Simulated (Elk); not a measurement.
## Collinear magnetic orders of MnGe with Elk

A self-consistent run ends on one state, which hangs on the start. Several orders of MnGe are started in Elk and their energies compared.

Calculated with Elk 11.2.3 (patched build); PBE; all-electron APW+lo, Dirac cores, scalar-relativistic bands.

Experimental background.

For MnGe, B20 cubic (same polycrystalline sample, earlier work, 10 K), “Magnetic ground state and spin fluctuations in MnGe chiral magnet as studied by Muon Spin Rotation” (2016, arxiv:1602.01756) quotes earlier work: moment (ordered moment per Mn in the helical state) 1.83 μB [Ordered moment of the long-period helix at 10 K, from earlier neutron data; the …].

**1. The structure**

It takes space group P2_13 (No. 198, cubic). Conventional cell: a = 4.725 Å, b = 4.725 Å, c = 4.725 Å, α = 90.00°, β = 90.00°, γ = 90.00°. Nearest to Mn lie 7 Ge at 2.41 to 2.65 Å. Nearest to Ge lie 7 Mn at 2.41 to 2.65 Å. Farther neighbours are not listed.

The cell comes from a database of computed structures and need not be the stable phase.

**2. Start 1: ferro ++++**

The parallel start comes first: it fits the smallest cell, keeps the most symmetry and shows whether parallel moments form.

The last three numbers of an atom's line are a seed field in its sphere. It points against the wanted moment and shrinks by the factor reducebf each loop.

The input, elk.in:

```
tasks
  0

xctype
  20

rgkmax
  7.0

nempty
  8

swidth
  0.001837

reducebf
  0.5

epsengy
  1e-05

maxscl
  100

lmaxi
  3

spinpol
  .true.

sppath
  './'

avec
  8.92896172142 0.00000000000 0.00000000000
  0.00000000000 8.92896172142 0.00000000000
  0.00000000000 0.00000000000 8.92896172142

atoms
  2
  'Mn.in'
  4
  0.6371118200 0.1371118200 0.3628881800   0.000000 0.000000 -0.175000
  0.1371118200 0.3628881800 0.6371118200   0.000000 0.000000 -0.175000
  0.3628881800 0.6371118200 0.1371118200   0.000000 0.000000 -0.175000
  0.8628881800 0.8628881800 0.8628881800   0.000000 0.000000 -0.175000
  'Ge.in'
  4
  0.3423633700 0.8423633700 0.6576366300   0.000000 0.000000 0.000000
  0.8423633700 0.6576366300 0.3423633700   0.000000 0.000000 0.000000
  0.6576366300 0.3423633700 0.8423633700   0.000000 0.000000 0.000000
  0.1576366300 0.1576366300 0.1576366300   0.000000 0.000000 0.000000

ngridk
  8 8 8
```

Started as:

```sh
OMP_NUM_THREADS=16 elk
```

Numbers of over 12 decimals in the logs are rounded to 6 here.

What it wrote:

```text
Warning(init1): few empty states an atom for a second variation :    8.000000000
 they are its basis, with spin, DFT+U, afieldc (12 by default), in Hartree-Fock and RDMFT; 30 and more for pressures
Warning(gndstate): core states of species 2 leak from the muffin-tin :   0.7736799978E-03

--- INFO.OUT ---
┌─────────────────────────┐
│ Elk code version 11.2.3 │
└─────────────────────────┘

All units are atomic (Hartree, Bohr, etc.)

┌─────────────────────────────────────────────────┐
│ Ground-state run starting from atomic densities │
└─────────────────────────────────────────────────┘

Lattice vectors :
   8.928961721       0.000000000       0.000000000
   0.000000000       8.928961721       0.000000000
   0.000000000       0.000000000       8.928961721

Reciprocal lattice vectors :
  0.7036859943       0.000000000       0.000000000
   0.000000000      0.7036859943       0.000000000
   0.000000000       0.000000000      0.7036859943

Unit cell volume      :    711.8735936
Brillouin zone volume :   0.3484469935

Muffin-tin inner radius fraction :   0.1000000000E-01

Nuclei treated as point charges

Species : 1 (Mn)
 parameters loaded from : Mn.in
 name : manganese
 nuclear charge    :   -25.00000000
 electronic charge :    25.00000000
 atomic mass :    100145.9370
 muffin-tin radius :    2.254203603
 number of radial points in muffin-tin :    993
 inner part over the whole radius :   0.9982042387E-02
 number on inner part of muffin-tin    :    699
 approximate nuclear radius :   0.7074591925E-04
 number of mesh points to nuclear radius :    331
 atomic positions (lattice), magnetic fields (Cartesian) :
  1 :   0.00000000  0.00000000  0.00000000    0.00000000  0.00000000 -0.17500000
  2 :   0.50000000  0.22577636  0.27422364    0.00000000  0.00000000 -0.17500000
  3 :   0.72577636  0.50000000  0.77422364    0.00000000  0.00000000 -0.17500000
  4 :   0.22577636  0.72577636  0.50000000    0.00000000  0.00000000 -0.17500000

Species : 2 (Ge)
 parameters loaded from : Ge.in
 name : germanium
 nuclear charge    :   -32.00000000
 electronic charge :    32.00000000
 atomic mass :    132414.6196
 muffin-tin radius :    2.254203603
 number of radial points in muffin-tin :    993
 inner part over the whole radius :   0.9932329854E-02
 number on inner part of muffin-tin    :    701
 approximate nuclear radius :   0.7637961215E-04
 number of mesh points to nuclear radius :    341
 atomic positions (lattice), magnetic fields (Cartesian) :
  1 :   0.70525155  0.70525155  0.29474845    0.00000000  0.00000000  0.00000000
  2 :   0.20525155  0.52052481  0.97947519    0.00000000  0.00000000  0.00000000
  3 :   0.02052481  0.20525155  0.47947519    0.00000000  0.00000000  0.00000000
  4 :   0.52052481  0.02052481  0.79474845    0.00000000  0.00000000  0.00000000

Total number of atoms per unit cell :    8
Total muffin-tin volume :    383.8468802
 ratio of muffin-tin to unit cell volume :   0.5392065159

Spin treatment :
 spin-polarised
 global magnetic field (Cartesian) :    0.000000000       0.000000000       0.000000000
 collinear magnetisation in z-direction

Number of Bravais lattice symmetries :   48
Number of crystal symmetries         :   12
Crystal has no inversion symmetry
Complex Hermitian eigensolver will be used

k-point grid :      8     8     8
k-point offset :    0.000000000       0.000000000       0.000000000
k-point set is reduced with full crystal symmetry group
Total number of k-points :       56

Muffin-tin radius times maximum |G+k| :    7.000000000
 using average radius
Maximum |G+k| for APW functions       :    3.105309561
Maximum (1/2)|G+k|²                   :    4.821473734
Maximum |G| for potential and density :    12.00000000
Constant for pseudocharge density :    7
 order of it for each species :   14  14
 order of it for pair densities of each species (exact exchange by exxq0 0: 14) :   10  10
Radial integration step length :    1

G-vector grid sizes :     35    35    35
Number of G-vectors :    20719

Maximum angular momentum used for
 APW functions            :    8
 outer part of muffin-tin :    6
 inner part of muffin-tin :    3

Total nuclear charge    :   -228.0000000
Total core charge       :    112.0000000
Total valence charge    :    116.0000000
Total excess charge     :    0.000000000
Total electronic charge :    228.0000000

Effective Wigner radius, rₛ :   0.9066920526

Number of empty states         :     64
Total number of valence states :    246
Total number of core states    :    112

Third-order local-orbitals added for an l without core states : T
Total number of local-orbitals :    172

Exchange-correlation functional :     20     0     0
 Perdew-Burke-Ernzerhof, Phys. Rev. Lett. 77, 3865 (1996)
 gradient requirement :    1
 generalised gradient approximation (GGA)

Smearing type :    3
 Fermi-Dirac
Smearing width :   0.1837000000E-02
Effective electronic temperature (K) :    580.0787206

Mixing type :    3
 Broyden mixing, J. Phys. A: Math. Gen. 17, L317 (1984)

Kohn-Sham potential initialised from atomic data

┌──────────────────────────────┐
│ Self-consistent loop started │
└──────────────────────────────┘

┌─────────────────┐
│ Loop number : 1 │
└─────────────────┘

Energies :
 Fermi                       :     0.241951
 sum of occupied eigenvalues :     -7517.9263354070
 electron kinetic            :      13262.836157281
 core electron kinetic       :      12161.405075175
 Coulomb                     :     -25766.644291628
 Coulomb potential           :     -20078.003841969
 nuclear-nuclear             :     -2108.2719267326
 electron-nuclear            :     -27305.332490501
 Hartree                     :      3646.9601256057
 Madelung                    :     -15727.642370643
 xc potential                :     -702.34533060791
 xc effective B-field        :    -0.369621
 external B-field            :      0.000000
 exchange                    :     -517.72396271504
 correlation                 :     -10.957365406493
 electron entropic           :    -0.92648832549973E-03
 total energy                :     -13032.490388957
 (external B-field energy excluded from total)

Density of states at Fermi energy :    81.80417594
 (states/Hartree/unit cell)

Estimated indirect band gap :   0.1474186933E-03
 from k-point 37 to k-point 20
Estimated direct band gap   :   0.4606512268E-02
 at k-point 52

Charges :
 core                        :    112.0000000
 valence                     :    116.0000000
 interstitial                :    11.99810518
 muffin-tins (core leakage)
  species : 1 (Mn)
   atom 1                    :    23.87583345     ( -0.2210682570E-06)
   atom 2                    :    23.87583345     ( -0.2210682570E-06)
[...]
external B-field            :      0.000000
 exchange                    :     -517.70467421813
 correlation                 :     -10.957414565573
 electron entropic           :    -0.92389817936357E-03
 total energy                :     -13035.346028526
 (external B-field energy excluded from total)

Density of states at Fermi energy :    81.61203483
 (states/Hartree/unit cell)

Estimated indirect band gap :   0.1453497854E-03
 from k-point 37 to k-point 20
Estimated direct band gap   :   0.4397723093E-02
 at k-point 54

Charges :
 core                        :    112.0000000
 valence                     :    116.0000000
 interstitial                :    12.01270589
 muffin-tins (core leakage)
  species : 1 (Mn)
   atom 1                    :    23.86574183     ( -0.2210680847E-06)
   atom 2                    :    23.86574183     ( -0.2210680847E-06)
   atom 3                    :    23.86574183     ( -0.2210680847E-06)
   atom 4                    :    23.86574183     ( -0.2210680847E-06)
  species : 2 (Ge)
   atom 1                    :    30.13108169     (  0.8155956541E-03)
   atom 2                    :    30.13108169     (  0.8155956541E-03)
   atom 3                    :    30.13108169     (  0.8155956541E-03)
   atom 4                    :    30.13108169     (  0.8155956541E-03)
 total in muffin-tins        :    215.9872941
 total calculated charge     :    227.9964114
 total charge                :    228.0000000
 error                       :   0.3588649441E-02

Moments :
 interstitial                :  -0.1062718104
 muffin-tins
  species : 1 (Mn)
   atom 1                    :    2.174608936
   atom 2                    :    2.174608936
   atom 3                    :    2.174608936
   atom 4                    :    2.174608936
  species : 2 (Ge)
   atom 1                    :  -0.1051740188
   atom 2                    :  -0.1051740188
   atom 3                    :  -0.1051740188
   atom 4                    :  -0.1051740188
 total in muffin-tins        :    8.277739668
 total moment                :    8.171467857

RMS change in Kohn-Sham potential (target) :    4.966771026     (  0.1000000000E-05)
Absolute change in total energy (target)   :    2.855639569     (  0.1000000000E-04)

[... loops 3 to 19 left out ...]

┌──────────────────┐
│ Loop number : 20 │
└──────────────────┘

Energies :
 Fermi                       :     0.367233
 sum of occupied eigenvalues :     -7497.6220353167
 electron kinetic            :      13266.616928370
 core electron kinetic       :      12161.095018286
 Coulomb                     :     -25768.945923534
 Coulomb potential           :     -20077.217750117
 nuclear-nuclear             :     -2108.2719267326
 electron-nuclear            :     -27310.306200373
 Hartree                     :      3649.6322035716
 Madelung                    :     -15730.337048475
 xc potential                :     -686.68523464217
 xc effective B-field        :    -0.335978
 external B-field            :      0.000000
 exchange                    :     -517.71691327382
 correlation                 :     -10.956771915342
 electron entropic           :    -0.12808636893543E-02
 total energy                :     -13031.003961216
 (external B-field energy excluded from total)

Density of states at Fermi energy :    111.4199701
 (states/Hartree/unit cell)

Estimated indirect band gap :   0.1151507132E-02
 from k-point 48 to k-point 6
Estimated direct band gap   :   0.3676868660E-02
 at k-point 46

Charges :
 core                        :    112.0000000
 valence                     :    116.0000000
 interstitial                :    12.04853704
 muffin-tins (core leakage)
  species : 1 (Mn)
   atom 1                    :    23.66764980     ( -0.2210688255E-06)
   atom 2                    :    23.66764980     ( -0.2210688255E-06)
   atom 3                    :    23.66764980     ( -0.2210688255E-06)
   atom 4                    :    23.66764980     ( -0.2210688255E-06)
  species : 2 (Ge)
   atom 1                    :    30.32021594     (  0.7736799801E-03)
   atom 2                    :    30.32021594     (  0.7736799801E-03)
   atom 3                    :    30.32021594     (  0.7736799801E-03)
   atom 4                    :    30.32021594     (  0.7736799801E-03)
 total in muffin-tins        :    215.9514630
 total calculated charge     :    227.9966800
 total charge                :    228.0000000
 error                       :   0.3319982705E-02

Moments :
 interstitial                :  -0.3940473070E-01
 muffin-tins
  species : 1 (Mn)
   atom 1                    :    2.065215790
   atom 2                    :    2.065215790
   atom 3                    :    2.065215790
   atom 4                    :    2.065215790
  species : 2 (Ge)
   atom 1                    :  -0.1131627390
   atom 2                    :  -0.1131627390
   atom 3                    :  -0.1131627390
   atom 4                    :  -0.1131627390
 total in muffin-tins        :    7.808212203
 total moment                :    7.768807473

RMS change in Kohn-Sham potential (target) :   0.7127673729E-07 (  0.1000000000E-05)
Absolute change in total energy (target)   :   0.8275568689E-05 (  0.1000000000E-04)

Convergence targets achieved

┌──────────────────┐
│ Loop number : 21 │
└──────────────────┘

Energies :
 Fermi                       :     0.367233
 sum of occupied eigenvalues :     -7497.6220250906
 electron kinetic            :      13266.616938922
 core electron kinetic       :      12161.095024563
 Coulomb                     :     -25768.945923568
 Coulomb potential           :     -20077.217747006
 nuclear-nuclear             :     -2108.2719267326
 electron-nuclear            :     -27310.306203417
 Hartree                     :      3649.6322065826
 Madelung                    :     -15730.337050064
 xc potential                :     -686.68523645020
 xc effective B-field        :    -0.335980
 external B-field            :      0.000000
 exchange                    :     -517.71691495909
 correlation                 :     -10.956771743921
 electron entropic           :    -0.12808262793125E-02
 total energy                :     -13031.003952175
 (external B-field energy excluded from total)

Density of states at Fermi energy :    111.4163628
 (states/Hartree/unit cell)

Estimated indirect band gap :   0.1150997158E-02
 from k-point 48 to k-point 6
Estimated direct band gap   :   0.3677403795E-02
 at k-point 46

Charges :
 core                        :    112.0000000
 valence                     :    116.0000000
 interstitial                :    12.04853701
 muffin-tins (core leakage)
  species : 1 (Mn)
   atom 1                    :    23.66764965     ( -0.2210685945E-06)
   atom 2                    :    23.66764965     ( -0.2210685945E-06)
   atom 3                    :    23.66764965     ( -0.2210685945E-06)
   atom 4                    :    23.66764965     ( -0.2210685945E-06)
  species : 2 (Ge)
   atom 1                    :    30.32021610     (  0.7736799978E-03)
   atom 2                    :    30.32021610     (  0.7736799978E-03)
   atom 3                    :    30.32021610     (  0.7736799978E-03)
   atom 4                    :    30.32021610     (  0.7736799978E-03)
 total in muffin-tins        :    215.9514630
 total calculated charge     :    227.9966800
 total charge                :    228.0000000
 error                       :   0.3319983875E-02

Moments :
 interstitial                :  -0.3940642670E-01
 muffin-tins
  species : 1 (Mn)
   atom 1                    :    2.065224560
   atom 2                    :    2.065224560
   atom 3                    :    2.065224560
   atom 4                    :    2.065224560
  species : 2 (Ge)
   atom 1                    :  -0.1131636738
   atom 2                    :  -0.1131636738
   atom 3                    :  -0.1131636738
   atom 4                    :  -0.1131636738
 total in muffin-tins        :    7.808243545
 total moment                :    7.768837119

┌──────────────────────────────┐
│ Self-consistent loop stopped │
└──────────────────────────────┘

Warning : core states of species 2 leak from the muffin-tin :   0.7736799978E-03

Wrote STATE.OUT
```

Elapsed: 6.4 min, on 16 threads of Arm Neoverse V1, shared host; peak memory 2.3 GiB.

Spin moment in the muffin-tin sphere by atom:

| atom | spin moment in the muffin-tin sphere (μB) |
| --- | --- |
| Mn1 | 2.07 |
| Mn2 | 2.07 |
| Mn3 | 2.07 |
| Mn4 | 2.07 |
| Ge5 | -0.11 |
| Ge6 | -0.11 |
| Ge7 | -0.11 |
| Ge8 | -0.11 |

Numbers from this step:

| Quantity | Value |
| --- | --- |
| density of states at the Fermi level | 4.094 states/eV/cell |
| moment between the spheres | -0.03941 μB |
| magnetization | 7.769 μB |
| final state | ferromagnetic |

After 21 cycles the largest moment stands at 2.07 μB.

(Part 1 of 2 ends here.)

[Logs and program files are shortened in this print: banners, set-up blocks, solver, clock and traceback lines can be left out without a mark of their own.]

[Logs are printed without paths, hosts, clocks, repeated set-up lines and the standing remarks that a program may print on its own settings, such as how far it seeks lower states.]

[Hosts, paths, dates, database ids (printed as entryN), source tags and the programs' standing remarks are cut or masked in the printed files.]

[Where a cell is said to come from a database of computed structures, the database is the Materials Project.]
